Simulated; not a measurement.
# The complex V_C-Sb_C in C (Fd-3m) at charge +1

How does the lattice of C (Fd-3m) respond to V_C-Sb_C at charge +1, and which states lie at the filling edge? The model is a cell of 128 host atoms with 1 site emptied and Sb put on another atom's site.

Program: an electronic-structure code. Level of theory: plane-wave PAW DFT, PBEsol; relaxation and single points of a defect supercell at fixed charge in a uniform background. Results are calculated unless marked as measured.

**1. Starting point**

The cell holds 127 atoms: 126 C and 1 Sb. Its edges and angles: a = 10.052 Å, b = 10.052 Å, c = 10.052 Å, α = 60.0°, β = 60.0°, γ = 60.0°. It derives from C (space group Fd-3m). Nearest the centre at fractional (0.406, 0.531, 0.531): Sb54 at 0.77 Å, C53 at 1.94 Å, C55 at 1.94 Å, C85 at 1.94 Å, C84 at 1.94 Å, C78 at 1.94 Å, C61 at 1.94 Å, C56 at 2.63 Å. The cell carries charge +1.

Known beforehand: the electronic dielectric constant, 5.87, and the static one, 5.87, from a response run on this crystal (DFPT, PBEsol) at that run's own cell.

The cell's shortest repeat is 10.1 Å.

**2. Geometry, PBEsol**

Each atom starts 0.05 Å or so off its site in a random direction: a symmetric start keeps its symmetry, and would miss off-centre moves and Jahn–Teller distortions. Forces are taken at one point at (¼, ¼, ¼). The cell holds 1 electron fewer than the neutral one, with a uniform background that keeps it neutral on the whole.

A first try with fixed occupations did not converge (80 cycles in all, 55 s). This run has a Fermi–Dirac width of 0.01 eV.

qp1.relax_smeared/input.yaml

```yaml
crystal:
  lattice:
    - [0.0, 1.77688093, 1.77688093]
    - [1.77688093, 0.0, 1.77688093]
    - [1.77688093, 1.77688093, 0.0]
  atoms:
    - { symbol: C, position: [0.0, 0.0, 0.0] }
    - { symbol: C, position: [0.25, 0.25, 0.25] }
  supercell: [4, 4, 4]
  defects: [{ vacancy: 84 }, { substitution: { at: 53, symbol: Sb } }]
total_charge: 1
basis:
  ecutwfc: 420
  xc_grid: 2
hamiltonian:
  xc: pbesol
  pseudopotentials: { kind: paw, paw: { folder: soft_1 }, xc_functional: pbe }
kpoints:
  mp_grid: { grid: [1, 1, 1], shift: [0.25, 0.25, 0.25] }
scf:
  occupations: { method: fermi_dirac, width: 0.01 }
  max_iter: 80
output:
  forces: true
  charged_corrections:
    epsilon: 5.87
    static_epsilon: 5.87
    defect_position: [0.40625, 0.53125, 0.53125]
relax:
  f_tol: 0.02
  max_steps: 80
  random_displacement: { amplitude: 0.05, seed: 4448 }
checkpoint:
  write: "../qp1.relax_smeared.run"
  compress: false
  write_wavefunctions: true
  write_every: 100000
```

On the command line:

```console
$ dft run input.yaml --threads 4 --pin off --max-ram 15073MiB --backend cpu --events-out ev --progress --plain --runs-dir out
```

Numbers of over 12 decimals in the logs are rounded to 6 here.

Output:

```text
[... repeated set-up lines and file paths are left out, and long positions are rounded to six places ...]
Engine: dft, aarch64-unknown-linux-gnu
Pseudopotentials: kind: paw
Pseudopotential: C, paw, valence charge 4, recommended cutoff 420 eV (normal), soft_1/C.paw
Pseudopotential: Sb, paw, valence charge 15, recommended cutoff 420 eV (normal), soft_1/Sb.paw
Functional definition: PBEsol
  exchange = pbesol_x
  correlation = pbesol_c
Crystal: 127 atoms, lattice volume = 718.100 Å³
Basis set: ecut = 420 eV, 14163 PW (Γ), exchange–correlation on 144×144×144 points (8 copies of the dense FFT grid, shifted against one another)
Bands: 386, of which v1, the nominal top of the filled ones, is band 259 counted from 1 (258 counted from 0)
Symmetry: 1 space group operations
k-points: 1
Non-local potential: C, projectors of the file, l = 0: 2, l = 1: 2, l = 2: 1
Non-local potential: Sb, projectors of the file, l = 0: 2, l = 1: 2, l = 2: 2, l = 3: 1
PAW form: soft (Blöchl's): semilocal exchange-correlation on the pseudo side does not see the compensation charge
PAW frozen core: C, regenerated for the run's functional, and the local potential with it (the file was generated under x = pbe(κ = 0.804, μ = 0.219515), c = pbe(β = 0.066725))
PAW frozen core: Sb, regenerated for the run's functional, and the local potential with it (the file was generated under x = pbe(κ = 0.804, μ = 0.219515), c = pbe(β = 0.066725))
PAW one-centre angular grid: C, 110 points (default); XC on 64 Gauss nodes
PAW one-centre angular grid: Sb, 590 points (default); XC on 64 Gauss nodes
Initial density: superposition of atomic densities (chi_scale 0.1, normalization cell, long waves kept (reshape's long-wave potential 0.25 eV rms))
Initial wavefunctions: pseudopotential atomic-orbital guess
Functional: x = pbesol(κ = 0.804, μ = 0.123457), c = pbesol(β = 0.046)
SCF iter   1: F=—  HF=-37505.283284 eV  |F-HF|=—  |Δ(HF+E_count)|=         —  Δρ=1.45e-1  dr2=1.11e2  ethr=3.10e-3  ⟨swp⟩=6.0  Hψ=1549  notcnv=0  defer=117
preconditioner: auto → Resta (q_TF=auto, 2.584 Å⁻¹)  ε∞=4.4  [insulator: Δε(μ)=0.238 eV  Ē_g=17.055 eV  σ=0.010 eV  W_gap=1.00  n_scr=180 (ndim 8)  ℏωp=31.2 eV  f_vac=0.000  D(μ)=0.00/eV (n_scr^D=0)  ε∞_Penn≈4.4]
SCF iter   2: F=—  HF=-37476.547795 eV  |F-HF|=—  |Δ(HF+E_count)|=    2.87e1  Δρ=8.07e-2  dr2=3.74e1  ethr=3.10e-3  ⟨swp⟩=3.0  Hψ=713  notcnv=0  defer=119
SCF iter   3: F=—  HF=-37466.793406 eV  |F-HF|=—  |Δ(HF+E_count)|=    9.75e0  Δρ=3.82e-2  dr2=1.30e1  ethr=3.10e-3  ⟨swp⟩=5.0  Hψ=550  notcnv=0  defer=119
SCF iter   4: F=—  HF=-37464.662193 eV  |F-HF|=—  |Δ(HF+E_count)|=    2.13e0  Δρ=2.21e-2  dr2=5.01e0  ethr=2.51e-3  ⟨swp⟩=3.0  Hψ=449  notcnv=0  defer=119
SCF iter   5: F=—  HF=-37463.722959 eV  |F-HF|=—  |Δ(HF+E_count)|=   9.39e-1  Δρ=1.59e-2  dr2=2.70e0  ethr=9.67e-4  ⟨swp⟩=3.0  Hψ=385  notcnv=0  defer=119
SCF iter   6: F=—  HF=-37463.745837 eV  |F-HF|=—  |Δ(HF+E_count)|=   2.29e-2  Δρ=9.63e-3  dr2=1.12e0  ethr=5.21e-4  ⟨swp⟩=2.0  Hψ=447  notcnv=0  defer=119
SCF iter   7: F=—  HF=-37463.739573 eV  |F-HF|=—  |Δ(HF+E_count)|=   6.26e-3  Δρ=9.42e-3  dr2=1.07e0  ethr=2.15e-4  ⟨swp⟩=1.0  Hψ=267  notcnv=0  defer=119
SCF iter   8: F=—  HF=-37463.678043 eV  |F-HF|=—  |Δ(HF+E_count)|=   6.15e-2  Δρ=5.50e-3  dr2=3.62e-1  ethr=2.07e-4  ⟨swp⟩=2.0  Hψ=270  notcnv=0  defer=119
SCF iter   9: F=—  HF=-37463.681939 eV  |F-HF|=—  |Δ(HF+E_count)|=   3.90e-3  Δρ=8.70e-3  dr2=8.82e-1  ethr=6.99e-5  ⟨swp⟩=3.0  Hψ=277  notcnv=0  defer=119  recentre
SCF iter  10: F=—  HF=-37463.671331 eV  |F-HF|=—  |Δ(HF+E_count)|=   1.06e-2  Δρ=1.86e-3  dr2=4.25e-2  ethr=6.99e-5  ⟨swp⟩=2.0  Hψ=268  notcnv=0  defer=119
SCF iter  11: F=—  HF=-37463.670272 eV  |F-HF|=—  |Δ(HF+E_count)|=   1.06e-3  Δρ=4.30e-4  dr2=2.23e-3  ethr=8.20e-6  ⟨swp⟩=2.0  Hψ=378  notcnv=0  defer=119
SCF iter  12: F=—  HF=-37463.669826 eV  |F-HF|=—  |Δ(HF+E_count)|=   4.47e-4  Δρ=1.40e-3  dr2=2.28e-2  ethr=4.31e-7  ⟨swp⟩=2.0  Hψ=510  notcnv=0  defer=119
SCF iter  13: F=—  HF=-37463.669543 eV  |F-HF|=—  |Δ(HF+E_count)|=   2.82e-4  Δρ=2.35e-4  dr2=6.54e-4  ethr=4.31e-7  ⟨swp⟩=2.0  Hψ=268  notcnv=0  defer=119
SCF iter  14: F=—  HF=-37463.669535 eV  |F-HF|=—  |Δ(HF+E_count)|=   8.67e-6  Δρ=4.58e-5  dr2=2.64e-5  ethr=1.26e-7  ⟨swp⟩=1.0  Hψ=267  notcnv=0  defer=119
SCF iter  15: F=—  HF=-37463.669535 eV  |F-HF|=—  |Δ(HF+E_count)|=   4.16e-7  Δρ=7.72e-5  dr2=6.95e-5  ethr=1.93e-9  ⟨swp⟩=4.0  Hψ=808  notcnv=0
SCF iter  16: F=—  HF=-37463.669534 eV  |F-HF|=—  |Δ(HF+E_count)|=   8.56e-7  Δρ=2.97e-5  dr2=1.02e-5  ethr=5.09e-9  ⟨swp⟩=1.0  Hψ=267  notcnv=0  defer=119
SCF iter  17: F=-37463.669534 eV  HF=-37463.669534 eV  |F-HF|=9.69e-9  |Δ(HF+E_count)|=   1.38e-7  Δρ=1.37e-6  dr2=1.46e-8  ethr=1.93e-9  ⟨swp⟩=2.0  Hψ=650  notcnv=0
SCF 1 converged in 17 iterations: F = -37463.669534 eV  dr2 = 1.46e-8
  greatest PAW one-centre occupation: 0.999 electrons in one spin orbital (limit 2), on the Sb atom at site 53 (counted from 0), in its partial waves of l = 2
relax step   1: F+E_penalty+E_count = -37463.66953408 eV  Δ(F+E_penalty+E_count) = +0.000e0 eV  max|allowed force component| = 2.053e1 eV/Å  Δτ_max = 0.0000 Å  (17 SCF iters, dr2 threshold 1.00e-5 eV, accepted)
[... the SCF cycles and remarks between the steps are left out from here to the last step ...]
relax step   2: F+E_penalty+E_count = -37482.68407428 eV  Δ(F+E_penalty+E_count) = -1.901e1 eV  max|allowed force component| = 8.642e0 eV/Å  Δτ_max = 0.1961 Å  (10 SCF iters, dr2 threshold 1.00e-4 eV, accepted)
relax step   3: F+E_penalty+E_count = -37486.93205901 eV  Δ(F+E_penalty+E_count) = -4.248e0 eV  max|allowed force component| = 4.879e0 eV/Å  Δτ_max = 0.1948 Å  (9 SCF iters, dr2 threshold 1.00e-4 eV, accepted)
relax step   4: F+E_penalty+E_count = -37488.42093688 eV  Δ(F+E_penalty+E_count) = -1.489e0 eV  max|allowed force component| = 1.647e0 eV/Å  Δτ_max = 0.1996 Å  (6 SCF iters, dr2 threshold 1.00e-4 eV, accepted)
relax step   5: F+E_penalty+E_count = -37488.18285774 eV  Δ(F+E_penalty+E_count) = +2.381e-1 eV  max|allowed force component| = 2.703e0 eV/Å  Δτ_max = 0.2000 Å  (6 SCF iters, dr2 threshold 1.00e-4 eV, rejected (line search))
relax step   6: F+E_penalty+E_count = -37488.69790282 eV  Δ(F+E_penalty+E_count) = -2.770e-1 eV  max|allowed force component| = 7.086e-1 eV/Å  Δτ_max = 0.0994 Å  (7 SCF iters, accepted)
relax step   7: F+E_penalty+E_count = -37488.76199637 eV  Δ(F+E_penalty+E_count) = -6.409e-2 eV  max|allowed force component| = 6.958e-2 eV/Å  Δτ_max = 0.0708 Å  (6 SCF iters, dr2 threshold 5.72e-5 eV, accepted)
relax step   8: F+E_penalty+E_count = -37488.76285577 eV  Δ(F+E_penalty+E_count) = -8.594e-4 eV  max|allowed force component| = 2.078e-2 eV/Å  Δτ_max = 0.0032 Å  (6 SCF iters, accepted)
SCF iter   1: F=—  HF=-37488.763613 eV  |F-HF|=—  |Δ(HF+E_count)|=         —  Δρ=7.05e-5  dr2=2.85e-5  ethr=5.53e-8  ⟨swp⟩=5.0  Hψ=897  notcnv=0  defer=116
SCF iter   2: F=—  HF=-37488.762921 eV  |F-HF|=—  |Δ(HF+E_count)|=   6.92e-4  Δρ=3.43e-5  dr2=6.32e-6  ethr=5.51e-9  ⟨swp⟩=2.0  Hψ=703  notcnv=0  defer=116
iter 3 did not close the SCF: its close was put off for the readings that it lacked (scf_convergence_deferred on its scf_iter line)
SCF iter   3: F=-37488.762919 eV  HF=-37488.762919 eV  |F-HF|=3.74e-8  |Δ(HF+E_count)|=   1.70e-6  Δρ=3.54e-6  dr2=8.09e-8  ethr=1.22e-9  ⟨swp⟩=2.0  Hψ=529  notcnv=0  defer=116
iter 4 did not close the SCF: its close was put off for the readings that it lacked (scf_convergence_deferred on its scf_iter line)
SCF iter   4: F=-37488.762919 eV  HF=-37488.762919 eV  |F-HF|=1.11e-9  |Δ(HF+E_count)|=   1.24e-8  Δρ=5.41e-7  dr2=2.37e-9  ethr=1.56e-11  ⟨swp⟩=2.0  Hψ=530  notcnv=0  defer=116
iter 5 did not close the SCF: its close was put off for the readings that it lacked (scf_convergence_deferred on its scf_iter line)
SCF iter   5: F=-37488.762919 eV  HF=-37488.762919 eV  |F-HF|=3.27e-10  |Δ(HF+E_count)|=  6.55e-11  Δρ=2.01e-7  dr2=4.24e-10  ethr=1.00e-12  ⟨swp⟩=2.0  Hψ=529  notcnv=0  defer=116
SCF iter   6: F=-37488.762919 eV  HF=-37488.762919 eV  |F-HF|=2.91e-11  |Δ(HF+E_count)|=  4.37e-11  Δρ=8.11e-8  dr2=3.59e-11  ethr=1.00e-12  ⟨swp⟩=2.0  Hψ=665  notcnv=0
SCF 9 converged in 6 iterations: F = -37488.762919 eV  dr2 = 3.59e-11
relax step   9: F+E_penalty+E_count = -37488.76291912 eV  Δ(F+E_penalty+E_count) = -6.335e-5 eV  max|allowed force component| = 4.107e-3 eV/Å  Δτ_max = 0.0009 Å  (6 SCF iters, accepted)
NSCF: frozen V_eff on 1 k-points
the band table was solved once a step of the walk had ended and its energy, with any forces and stress, was formed, with the checks that follow a solve (1645 applications of the Hamiltonian). They found nothing against the state; [...]
SCF converged after 6 iterations
Free energy (F): -37488.762919 eV
Harris-Foulkes:  -37488.762919 eV  (|F-HF|=2.91e-11)
Internal energy: -37488.762849 eV  (E = F + TS)
E sigma→0 (E₀):  -37488.762884 eV
Entropy (-TS):   -0.000070 eV (-0.001 meV/atom)
Fermi energy:    14.545655 eV
--- Per-component energies (eV) ---
  E_band       = 2255.620306
  E_kinetic    = 11530.742642
  E_local      = -8124.612893  (includes V_loc(G=0)·N_el)
  E_nonlocal   = 3293.415774
  E_hartree    = 2203.352004
  E_xc         = -6076.938926
  E_vxc        = -7498.174505  (∫ρ·V_xc dr)
  E_paw        = -16581.762870  (= ΣΔE_a)
  E_vpaw       = -1352.457397  (= ΣTr[D̂ρ^β])
  E_aug_tail   = 0.002709  (compensation charges beyond the density's cutoff)
  E_ewald      = -23735.951806
  E_core_change = 2.990516  (= ΣΔE_core)
  E_smearing   = -0.000070  (= −TS)
  E_closure    = -0.000000  (closes the sum)
  E_deformation_potential = 22.098955  (in the stress; not in F)
  Σ components = -37488.762919   (vs F -37488.762919, Δ=0.00e0)
--- Forces (eV/Å), atoms counted from 1 ---
  atom   1  C     -0.00049847    -0.00004891     0.00014641
  atom   2  C      0.00022457    -0.00031972    -0.00028403
  [... 50 atoms left out ...]
  atom  53  C      0.00184484    -0.00142467    -0.00162595
  atom  54  Sb     0.00229437     0.00318479     0.00410657
  atom  55  C      0.00018200    -0.00051372     0.00138199
  [... 5 atoms left out ...]
  atom  61  C      0.00045508     0.00073198    -0.00010318
  [... 16 atoms left out ...]
  atom  78  C      0.00347930     0.00094297     0.00088476
  [... 5 atoms left out ...]
  atom  84  C      0.00357339     0.00120725     0.00053495
  atom  85  C      0.00012727     0.00140050     0.00166424
  atom  86  C     -0.00212920    -0.00105803    -0.00090661
  [... 3 atoms left out ...]
  atom  90  C     -0.00156959    -0.00113553     0.00172390
  [... 1 atom left out ...]
  atom  92  C     -0.00264418    -0.00150390    -0.00170173
  [... 35 atoms left out ...]
  max |Σ_I F_I| component: 1.26e-6 eV/Å
--- Charged-cell corrections in eV (Makov–Payne, q = +1.000 e, ε = 5.870) ---
  F (periodic)     = -37488.762919  (uncorrected; the corrections below are reported, never added to it)
  E_corr1          = +0.395605  (monopole, q²α_M/2εL)
  F Makov-Payne    = -37488.367314  (F + E_corr1; no measured alignment; for a localised charge, not one spread in a band: unchecked)
  no potential alignment in this run, which stands beside a crystal: run the host's input off dft write-host-input, and read the two finished runs by dft place-levels (neither reads a slab, a wire or a sheet, whose cell leaves a vacuum)
--- Band table (eV) ---
  k-point 0: bands = ["-15.3985", "-15.3125", "-15.1640", "-15.1608", [... 378 left out ...] "24.6120", "24.6140", "24.7166", "24.7235"]
--- Relaxed structure (9 steps of the walk, 8 accepted, 0 SCFs on fresh bases) ---
  F+E_penalty+E_count = -37488.76291912 eV   max|allowed force component| = 4.107e-3 eV/Å
  atoms:
    - { symbol: C, position: [-0.000244, -0.000590, 0.000997] }
    - { symbol: C, position: [0.062490, 0.061769, 0.063357] }
    [... 50 atoms left out ...]
    - { symbol: C, position: [0.250142, 0.489725, 0.491312] }
    - { symbol: Sb, position: [0.406113, 0.530636, 0.532227] }
    - { symbol: C, position: [0.247718, 0.490866, 0.773419] }
    [... 5 atoms left out ...]
    - { symbol: C, position: [0.247721, 0.771828, 0.492456] }
    [... 16 atoms left out ...]
    - { symbol: C, position: [0.564549, 0.289443, 0.571979] }
    [... 5 atoms left out ...]
    - { symbol: C, position: [0.564550, 0.570393, 0.291029] }
    - { symbol: C, position: [0.562117, 0.571545, 0.573131] }
    - { symbol: C, position: [0.500634, 0.501215, 0.756674] }
    [... 3 atoms left out ...]
    - { symbol: C, position: [0.499568, 0.754736, 0.245566] }
    [... 1 atom left out ...]
    - { symbol: C, position: [0.500636, 0.755089, 0.502803] }
    [... 35 atoms left out ...]
```

Wall time 2.5 min (4 threads of Arm Neoverse V2, shared host); peak memory 1.9 GiB.

Step by step:

```csv
step,energy less that of the first step (eV),largest force component (eV/Å)
1,0.0000,20.5317
2,-19.0145,8.6422
3,-23.2625,4.8791
4,-24.7514,1.6473
5,-24.5133,2.7028
6,-25.0284,0.7086
7,-25.0925,0.0696
8,-25.0933,0.0208
9,-25.0934,0.0041
```

Relaxation step 5 was tried and not accepted.

The atoms that moved most (Å, from the sites as typed, ahead of the random displacement, the mean shift of all atoms taken out):

```
atom      dx      dy      dz  length
Sb54  -0.441   0.441   0.441   0.763
 C55   0.102   0.141  -0.079   0.191
 C61   0.102  -0.079   0.141   0.191
 C84  -0.096  -0.148   0.072   0.190
 C78  -0.096   0.072  -0.148   0.190
 C85   0.141   0.063   0.063   0.167
 C53  -0.134  -0.070  -0.070   0.167
 C46  -0.050  -0.022  -0.049   0.074
```

The largest force component ends at 0.0041 eV/Å, within the tolerance of 0.02 eV/Å. The energy fell by 25.09 eV, counted from the randomly displaced start.

Neighbours of the ideal centre at the end:

```
atom  distance (Å)
Sb54         0.008
 C53         2.062
 C85         2.064
 C84         2.086
 C61         2.089
 C78         2.097
 C55         2.100
 C90         2.671
 C60         2.672
 C83         2.686
 C79         2.686
 C48         2.687
 C62         2.691
 C52         2.692
 C77         2.694
 C92         2.695
```

[end of part 1 of 2]

[Logs are printed without paths, hosts, clocks, repeated set-up lines and the standing remarks that a program may print on its own settings, such as how far it seeks lower states.]

[Hosts, paths, dates, database ids (printed as entryN), source tags and the programs' standing remarks are cut or masked in the printed files.]

[A defect's name tells the site on which it was built; relaxed atoms can leave that site.]

[For some hosts the program warned that the k-mesh of the response run may be too coarse for force constants and the static dielectric constant; such warnings are not shown here.]
